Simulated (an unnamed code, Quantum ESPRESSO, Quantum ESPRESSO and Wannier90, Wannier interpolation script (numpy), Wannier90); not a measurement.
# NbH: intrinsic spin Hall effect

Wanted: a Wannier model of NbH with spin–orbit coupling and its spin Hall conductivity.

Main program and level: Quantum ESPRESSO and Wannier90; PBE, plane waves, spinors with spin–orbit coupling; Wannier interpolation.

**1. Starting point**

It takes space group I4/mmm (No. 139, tetragonal). The conventional cell has a = 3.214 Å, b = 3.214 Å, c = 3.969 Å, α = 90.00°, β = 90.00°, γ = 90.00°. Nearest to Nb lie 6 H at 1.98 to 2.27 Å. H has 6 Nb at 1.98 to 2.27 Å nearest. Farther neighbours are not listed.

The cell is taken from the Materials Project. The cell comes from a database of computed structures and need not be a phase that has been made.

**2. Self-consistent run**

A spin Hall current needs spin–orbit coupling here, so the states are spinors from the start. The run fixes the density and the energy scale for the windows of the Wannier step.

Input file scf.in:

```
&control
  calculation = 'scf', prefix = 'w', outdir = './tmp', pseudo_dir = './pseudo'
/
&system
  ibrav = 0, nat = 2, ntyp = 2
  ecutwfc = 56
  occupations = 'smearing', smearing = 'gauss', degauss = 0.009996
  nbnd = 31
  noncolin = .true., lspinorb = .true.
/
&electrons
  conv_thr = 1e-09, mixing_beta = 0.4, mixing_mode = 'plain', electron_maxstep = 100
/
CELL_PARAMETERS angstrom
 -1.60696400 1.60696400 1.98430100
 1.60696400 -1.60696400 1.98430100
 1.60696400 1.60696400 -1.98430100
ATOMIC_SPECIES
 Nb 1.0 Nb.upf
 H 1.0 H.upf
ATOMIC_POSITIONS crystal
 Nb 0.00000000 0.00000000 0.00000000
 H 0.50000000 0.50000000 0.00000000
K_POINTS automatic
 9 9 9 0 0 0
```

Command:

```
> OMP_NUM_THREADS=1 mpirun -n 2 pw.x -nk 2 -in scf.in > scf.out
```

The program printed:

```text
[excerpt: banner, timings and solver notes left out]
Program PWSCF v.7.5 starts
     bravais-lattice index     =            0
     lattice parameter (alat)  =       5.7012  a.u.
     unit-cell volume          =     138.3173 (a.u.)^3
     number of atoms/cell      =            2
     number of atomic types    =            2
     number of electrons       =        14.00
     number of Kohn-Sham states=           31
     kinetic-energy cutoff     =      56.0000  Ry
     charge density cutoff     =     224.0000  Ry
     scf convergence threshold =      1.0E-09
     mixing beta               =       0.4000
     number of iterations used =            8  plain     mixing
     Exchange-correlation= PBE
                           (   1   4   3   4   0   0   0)
     Non magnetic calculation with spin-orbit
     celldm(1)=   5.701250  celldm(2)=   0.000000  celldm(3)=   0.000000
     celldm(4)=   0.000000  celldm(5)=   0.000000  celldm(6)=   0.000000
     crystal axes: (cart. coord. in units of alat)
               a(1) = (  -0.532641   0.532641   0.657713 )
               a(2) = (   0.532641  -0.532641   0.657713 )
               a(3) = (   0.532641   0.532641  -0.657713 )
     reciprocal axes: (cart. coord. in units 2 pi/alat)
               b(1) = ( -0.000000  0.938718  0.760210 )
               b(2) = (  0.938718 -0.000000  0.760210 )
               b(3) = (  0.938718  0.938718  0.000000 )
     PseudoPot. # 1 for Nb read from file:
     ./pseudo/Nb.upf
     Pseudo is Norm-conserving + core correction, Zval = 13.0
     Generated using ONCVPSP code by D. R. Hamann
     PseudoPot. # 2 for H  read from file:
     ./pseudo/H.upf
     Pseudo is Norm-conserving, Zval =  1.0
     Generated using ONCVPSP code by D. R. Hamann
     atomic species   valence    mass     pseudopotential
     Nb               13.00     1.00000     Nb( 1.00)
     H                 1.00     1.00000     H ( 1.00)
     16 Sym. Ops., with inversion, found
   Cartesian axes
     site n.     atom                  positions (alat units)
         1        Nb     tau(   1) = (   0.0000000   0.0000000   0.0000000  )
         2        H      tau(   2) = (   0.0000000   0.0000000   0.6577129  )
     number of k points=    75  Gaussian smearing, width (Ry)=  0.0100
                       cart. coord. in units 2pi/alat
        k(    1) = (   0.0000000   0.0000000   0.0000000), wk =   0.0013717
        k(    2) = (   0.1043020   0.1043020   0.0000000), wk =   0.0054870
[... cut ...]
    20.9136  20.9136  22.9376  22.9376  24.4137  24.4137  25.4655  25.4655
    27.5362  27.5362  32.3014  32.3014  35.6824  35.6824  38.4526
          k =-0.0000 0.6258-0.0000 (   981 PWs)   bands (ev):
   -37.8324 -37.8324 -15.5279 -15.5279 -13.5569 -13.5569 -13.3292 -13.3292
     9.9728   9.9728  14.2724  14.2724  16.9347  16.9347  18.0051  18.0051
    19.8299  19.8299  21.4332  21.4332  26.9896  26.9896  27.2294  27.2294
    30.1747  30.1747  30.3191  30.3191  38.1836  38.1836  38.3039
          k = 0.1043 0.7301-0.0000 (   979 PWs)   bands (ev):
   -37.8126 -37.8126 -15.5674 -15.5674 -13.5998 -13.5998 -13.3747 -13.3747
     9.5546   9.5546  14.2236  14.2236  17.4177  17.4177  18.4878  18.4878
    21.0996  21.0996  22.8928  22.8928  25.1069  25.1069  26.1386  26.1386
    27.6920  27.6920  32.6912  32.6912  35.9843  35.9843  38.2725
          k = 0.0000 0.0000 0.6757 (   989 PWs)   bands (ev):
   -37.8012 -37.8012 -15.5937 -15.5937 -13.6408 -13.6408 -13.3629 -13.3629
     9.0984   9.0984  13.5606  13.5606  20.2616  20.2616  20.6487  20.6487
    20.7995  20.7995  20.9203  20.9203  25.3522  25.3522  25.6466  25.6466
    25.8566  25.8566  31.0998  31.0998  36.3262  36.3262  38.4165
          k =-0.0000 0.8344 0.0000 (   986 PWs)   bands (ev):
   -37.7982 -37.7982 -15.5982 -15.5982 -13.6419 -13.6419 -13.3820 -13.3820
     9.1171   9.1171  13.6335  13.6335  19.3730  19.3730  20.1087  20.1087
    21.1667  21.1667  22.9939  22.9939  23.5618  23.5618  25.7838  25.7838
    26.8492  26.8492  30.9445  30.9445  36.1643  36.1643  38.2613
     the Fermi energy is    17.0986 ev
!    total energy              =    -125.74292295 Ry
     estimated scf accuracy    <          7.5E-10 Ry
     smearing contrib. (-TS)   =      -0.00060053 Ry
     internal energy E=F+TS    =    -125.74232242 Ry
     The total energy is F=E-TS. E is the sum of the following terms:
     one-electron contribution =     -16.13733303 Ry
     hartree contribution      =      15.53276954 Ry
     xc contribution           =     -26.86270382 Ry
     ewald contribution        =     -98.27505511 Ry
     convergence has been achieved in   8 iterations
     XML data file, charge density, pseudopotentials, collected wavefunctions
     Called by init_run:
     Called by electrons:
     Called by c_bands:
     Called by *egterg:
     Called by h_psi:
                                        0.00s GPU  (    1269 calls)
     General routines
     Parallel routines
=------------------------------------------------------------------------------=
   JOB DONE.
=------------------------------------------------------------------------------=
=------------------------------------------------------------------------------=
   JOB DONE.
=------------------------------------------------------------------------------=
```

The job ended after 25 s (2 MPI ranks of Arm Neoverse V2, shared host; 49 s of CPU time).

Read from the output:

| Item | Value |
| --- | --- |
| Fermi energy | 17.10 eV |

The run, held to time reversal, converged; its Fermi energy lies at 17.10 eV on this program's zero.

**3. States along a path**

A path that lies mostly off the mesh serves as the test of the interpolation.

Input file bands.in:

```
&control
  calculation = 'bands', prefix = 'w', outdir = './tmp', pseudo_dir = './pseudo', verbosity = 'low'
/
&system
  ibrav = 0, nat = 2, ntyp = 2
  ecutwfc = 56
  occupations = 'smearing', smearing = 'gauss', degauss = 0.009996
  nbnd = 31
  noncolin = .true., lspinorb = .true.
/
&electrons
  conv_thr = 1e-09, mixing_beta = 0.4, mixing_mode = 'plain', electron_maxstep = 100, diago_full_acc = .true.
/
CELL_PARAMETERS angstrom
 -1.60696400 1.60696400 1.98430100
 1.60696400 -1.60696400 1.98430100
 1.60696400 1.60696400 -1.98430100
ATOMIC_SPECIES
 Nb 1.0 Nb.upf
 H 1.0 H.upf
ATOMIC_POSITIONS crystal
 Nb 0.00000000 0.00000000 0.00000000
 H 0.50000000 0.50000000 0.00000000
K_POINTS crystal_b
6
 0.00000000 0.00000000 0.00000000 10
 0.00000000 -0.00000000 0.50000000 10
 0.25000000 0.25000000 0.25000000 10
 0.00000000 0.50000000 -0.00000000 10
 0.00000000 0.00000000 0.00000000 10
 0.50000000 0.50000000 -0.50000000 10
```

Command:

```
> OMP_NUM_THREADS=1 mpirun -n 2 pw.x -nk 2 -in bands.in > bands.out
```

The program printed:

```text
[excerpt: banner, timings and solver notes left out]
[banner, memory and clock lines left out]
     bravais-lattice index     =            0
     lattice parameter (alat)  =       5.7012  a.u.
     unit-cell volume          =     138.3173 (a.u.)^3
     number of atoms/cell      =            2
     number of atomic types    =            2
     number of electrons       =        14.00
     number of Kohn-Sham states=           31
     kinetic-energy cutoff     =      56.0000  Ry
     charge density cutoff     =     224.0000  Ry
     Exchange-correlation= PBE
[...]
20.8849  20.8849  21.0030  21.0030  25.2351  25.2351  25.5285  25.5285
    25.8994  25.8994  30.9772  30.9772  36.3591  36.3591  38.3660
          k = 0.0000 0.0000 0.7602 (   984 PWs)   bands (ev):
   -37.7940 -37.7940 -15.6061 -15.6061 -13.6558 -13.6558 -13.3761 -13.3761
     8.9738   8.9738  13.4722  13.4722  20.7665  20.7665  20.7833  20.7833
    21.3128  21.3128  21.4297  21.4297  24.6604  24.6604  24.9568  24.9568
    26.0901  26.0901  30.4290  30.4290  36.4997  36.4997  38.1488
     XML data file, pseudopotentials, collected wavefunctions
                                        0.00s GPU  (     875 calls)
                                        0.00s GPU  (     875 calls)
```

Wall time 14 s (2 MPI ranks).

**4. Non-self-consistent run**

This interface needs every point of a uniform mesh, without symmetry, and many empty states for the outer window.

Input file nscf.in:

```
&control
  calculation = 'nscf', prefix = 'w', outdir = './tmp', pseudo_dir = './pseudo', verbosity = 'low'
/
&system
  ibrav = 0, nat = 2, ntyp = 2
  ecutwfc = 56
  occupations = 'smearing', smearing = 'gauss', degauss = 0.009996
  nbnd = 50
  noncolin = .true., lspinorb = .true.
  nosym = .true., noinv = .true.
/
&electrons
  conv_thr = 1e-09, mixing_beta = 0.4, mixing_mode = 'plain', electron_maxstep = 100, diago_full_acc = .true.
/
CELL_PARAMETERS angstrom
 -1.60696400 1.60696400 1.98430100
 1.60696400 -1.60696400 1.98430100
 1.60696400 1.60696400 -1.98430100
ATOMIC_SPECIES
 Nb 1.0 Nb.upf
 H 1.0 H.upf
ATOMIC_POSITIONS crystal
 Nb 0.00000000 0.00000000 0.00000000
 H 0.50000000 0.50000000 0.00000000
K_POINTS crystal
216
 0.0000000000 0.0000000000 0.0000000000 0.00462963
 0.0000000000 0.0000000000 0.1666666667 0.00462963
 0.0000000000 0.0000000000 0.3333333333 0.00462963
 ... (the rest of the uniform mesh)
```

Command:

```
> OMP_NUM_THREADS=1 mpirun -n 2 pw.x -nk 2 -in nscf.in > nscf.out
```

The program printed:

```text
[excerpt: banner, timings and solver notes left out]
[banner, memory and clock lines left out]
     bravais-lattice index     =            0
     lattice parameter (alat)  =       5.7012  a.u.
     unit-cell volume          =     138.3173 (a.u.)^3
     number of atoms/cell      =            2
     number of atomic types    =            2
     number of electrons       =        14.00
     number of Kohn-Sham states=           50
     kinetic-energy cutoff     =      56.0000  Ry
     charge density cutoff     =     224.0000  Ry
[...]
Dense  grid:     7821 G-vectors     FFT dimensions: (  27,  27,  27)
     The potential is recalculated from file :
     ./tmp/w.save/charge-density
     Starting wfcs are   22 randomized atomic wfcs +   28 random wfcs
     Band Structure Calculation
     End of band structure calculation
     Number of k-points >= 100: set verbosity='high' to print the bands.
     the Fermi energy is    16.9630 ev
     (compare with:    17.0986 eV, computed in scf)
     XML data file, pseudopotentials, collected wavefunctions
                                        0.00s GPU  (    3686 calls)
                                        0.00s GPU  (    3686 calls)
```

Elapsed: 2 min, on 2 MPI ranks.

**5. The interface to Wannier90**

Overlaps between neighbouring points give spreads and the position operator; the spin matrices serve the spin current.

Input file pw2wan.in:

```
&inputpp
  outdir = './tmp', prefix = 'w', seedname = 'w'
  write_mmn = .true., write_amn = .true., write_spn = .true., spn_formatted = .true.
/
```

Command:

```
> OMP_NUM_THREADS=1 mpirun -n 2 pw2wannier90.x -in pw2wan.in > pw2wannier90.out
```

The program printed:

```text
[excerpt: banner, timings and solver notes left out]
[banner, memory and clock lines left out]
     Reading nscf_save data
     ./tmp/w.save/
     IMPORTANT: XC functional enforced from input :
     Exchange-correlation= PBE
                           (   1   4   3   4   0   0   0)
     Any further DFT definition will be discarded
     Please, verify this is what you really want
     Reading collected, re-writing distributed wavefunctions
      Spin CASE ( non-collinear )
  Wannier mode is: standalone
  -----------------
  *** Reading nnkp
  -----------------
[...]
0.000000    0.000000    0.000000  1  1  1    1.000000
[... cut ...]
  *** Compute  A projections
  Number of local k points =      216
  AMN calculated
  ---------------
  *** Compute  M
  ---------------
  Number of local k points =      216
  MMN calculated
  ------------------
  *** Compute  Spin
  ------------------
  Number of local k points =      216
  SPIN calculated
  *** Orbital terms are not computed
  *** SHC terms are not computed
  ----------------
  *** Write bands
  ----------------
  *** Plot info is not printed
  *** Parity info is not printed
  ------------
  *** Stop pp
  ------------
     Internal routines:
     Internal routines:
```

It took 36 s on 2 MPI ranks.

**6. Wannier90**

The subspace is chosen for smoothness across the zone with the frozen states kept; with no localisation steps the functions are the projections of the trial orbitals on that subspace.

Input file w.win:

```
num_wann = 20
num_bands = 42
exclude_bands = 1-8
dis_win_max = 53.48
dis_froz_max = 20.1
dis_num_iter = 40
dis_conv_tol = 1e-7
dis_mix_ratio = 0.8
num_iter = 0
conv_tol = 1e-6
conv_window = 4
num_print_cycles = 50
guiding_centres = true
spinors = true
spn_formatted = true
write_u_matrices = true
begin projections
f=0.000000,0.000000,0.000000:s;p;d
f=0.500000,0.500000,0.000000:s
end projections
begin unit_cell_cart
ang
 -1.60696400 1.60696400 1.98430100
 1.60696400 -1.60696400 1.98430100
 1.60696400 1.60696400 -1.98430100
end unit_cell_cart
begin atoms_frac
Nb 0.00000000 0.00000000 0.00000000
H 0.50000000 0.50000000 0.00000000
end atoms_frac
mp_grid = 6 6 6
begin kpoints
 0.0000000000 0.0000000000 0.0000000000
 0.0000000000 0.0000000000 0.1666666667
 0.0000000000 0.0000000000 0.3333333333
 ... (the rest of the uniform mesh)
end kpoints
```

Command:

```
> OMP_NUM_THREADS=1 mpirun -n 2 wannier90.x w > wannier90.out
```

The program printed:

```text
[excerpt: banners, tables of k-points and intermediate centres left out]
                                    SYSTEM
                                    ------
                              Lattice Vectors (Ang)
                    a_1    -1.606964   1.606964   1.984301
                    a_2     1.606964  -1.606964   1.984301
                    a_3     1.606964   1.606964  -1.984301
                   Unit Cell Volume:      20.49651  (Ang^3)
                        Reciprocal-Space Vectors (Ang^-1)
                    b_1     0.000000   1.954986   1.583224
                    b_2     1.954986   0.000000   1.583224
                    b_3     1.954986   1.954986   0.000000
 *----------------------------------------------------------------------------*
 |   Site       Fractional Coordinate          Cartesian Coordinate (Ang)     |
 +----------------------------------------------------------------------------+
 | nb   1   0.00000   0.00000   0.00000   |    0.00000   0.00000   0.00000    |
 | h    1   0.50000   0.50000   0.00000   |    0.00000   0.00000   1.98430    |
 *----------------------------------------------------------------------------*
                                ------------
                                K-POINT GRID
[... cut ...]
  WF centre and spread    2  ( -0.000000,  0.000000,  0.000000 )     2.41170342
  WF centre and spread    3  (  0.000000, -0.000000,  0.000000 )     2.74009306
  WF centre and spread    4  (  0.000000,  0.000000,  0.000000 )     2.74009306
  WF centre and spread    5  (  0.000000, -0.000000,  0.000000 )     2.50739763
  WF centre and spread    6  ( -0.000000,  0.000000,  0.000000 )     2.50739763
  WF centre and spread    7  ( -0.000000, -0.000000, -0.000000 )     2.50739763
  WF centre and spread    8  (  0.000000, -0.000000,  0.000000 )     2.50739763
  WF centre and spread    9  (  0.000000,  0.000000, -0.000000 )     1.08648980
  WF centre and spread   10  (  0.000000,  0.000000, -0.000000 )     1.08648980
  WF centre and spread   11  ( -0.000000, -0.000000, -0.000000 )     1.09691823
  WF centre and spread   12  (  0.000000, -0.000000,  0.000000 )     1.09691823
  WF centre and spread   13  (  0.000000,  0.000000, -0.000000 )     1.09691823
  WF centre and spread   14  (  0.000000, -0.000000,  0.000000 )     1.09691823
  WF centre and spread   15  ( -0.000000,  0.000000, -0.000000 )     1.17020973
  WF centre and spread   16  (  0.000000, -0.000000, -0.000000 )     1.17020973
  WF centre and spread   17  (  0.000000, -0.000000, -0.000000 )     1.15277913
  WF centre and spread   18  (  0.000000, -0.000000,  0.000000 )     1.15277913
  WF centre and spread   19  (  0.000000, -0.000000,  1.984301 )     0.56116220
  WF centre and spread   20  (  0.000000, -0.000000,  1.984301 )     0.56116220
  Sum of centres and spreads (  0.000000, -0.000000,  3.968602 )    32.66213813
         Spreads (Ang^2)       Omega I      =    19.359331692
        ================       Omega D      =     0.000278512
                               Omega OD     =    13.302527919
    Final Spread (Ang^2)       Omega Total  =    32.662138124
 Writing checkpoint file w.chk... done
 *---------------------------------------------------------------------------*
 |                               PLOTTING                                    |
 *---------------------------------------------------------------------------*
 *===========================================================================*
 *===========================================================================*
 All done: wannier90 exiting
```

Wannier90's subspace iteration was stopped at its cap, which is common practice; the check of the interpolation is the first test of the model.

Numbers from this step:

```
gauge-invariant spread : 19.36 Å²
diagonal spread        : 2.79e-4 Å²
off-diagonal spread    : 13.30 Å²
total spread           : 32.66 Å²
```

(Continued in part 2 of 3.)

[Logs and program files are shortened in this print: banners, set-up blocks, solver, clock and traceback lines can be left out without a mark of their own.]

[Logs are printed without paths, hosts, clocks, repeated set-up lines and the standing remarks that a program may print on its own settings, such as how far it seeks lower states.]

[Hosts, paths, dates, database ids (printed as entryN), source tags and the programs' standing remarks are cut or masked in the printed files.]

[Where a cell is said to come from a database of computed structures, the database is the Materials Project.]

[Lattice constants of own cells that a recipe calls measured were typed without a cited source.]
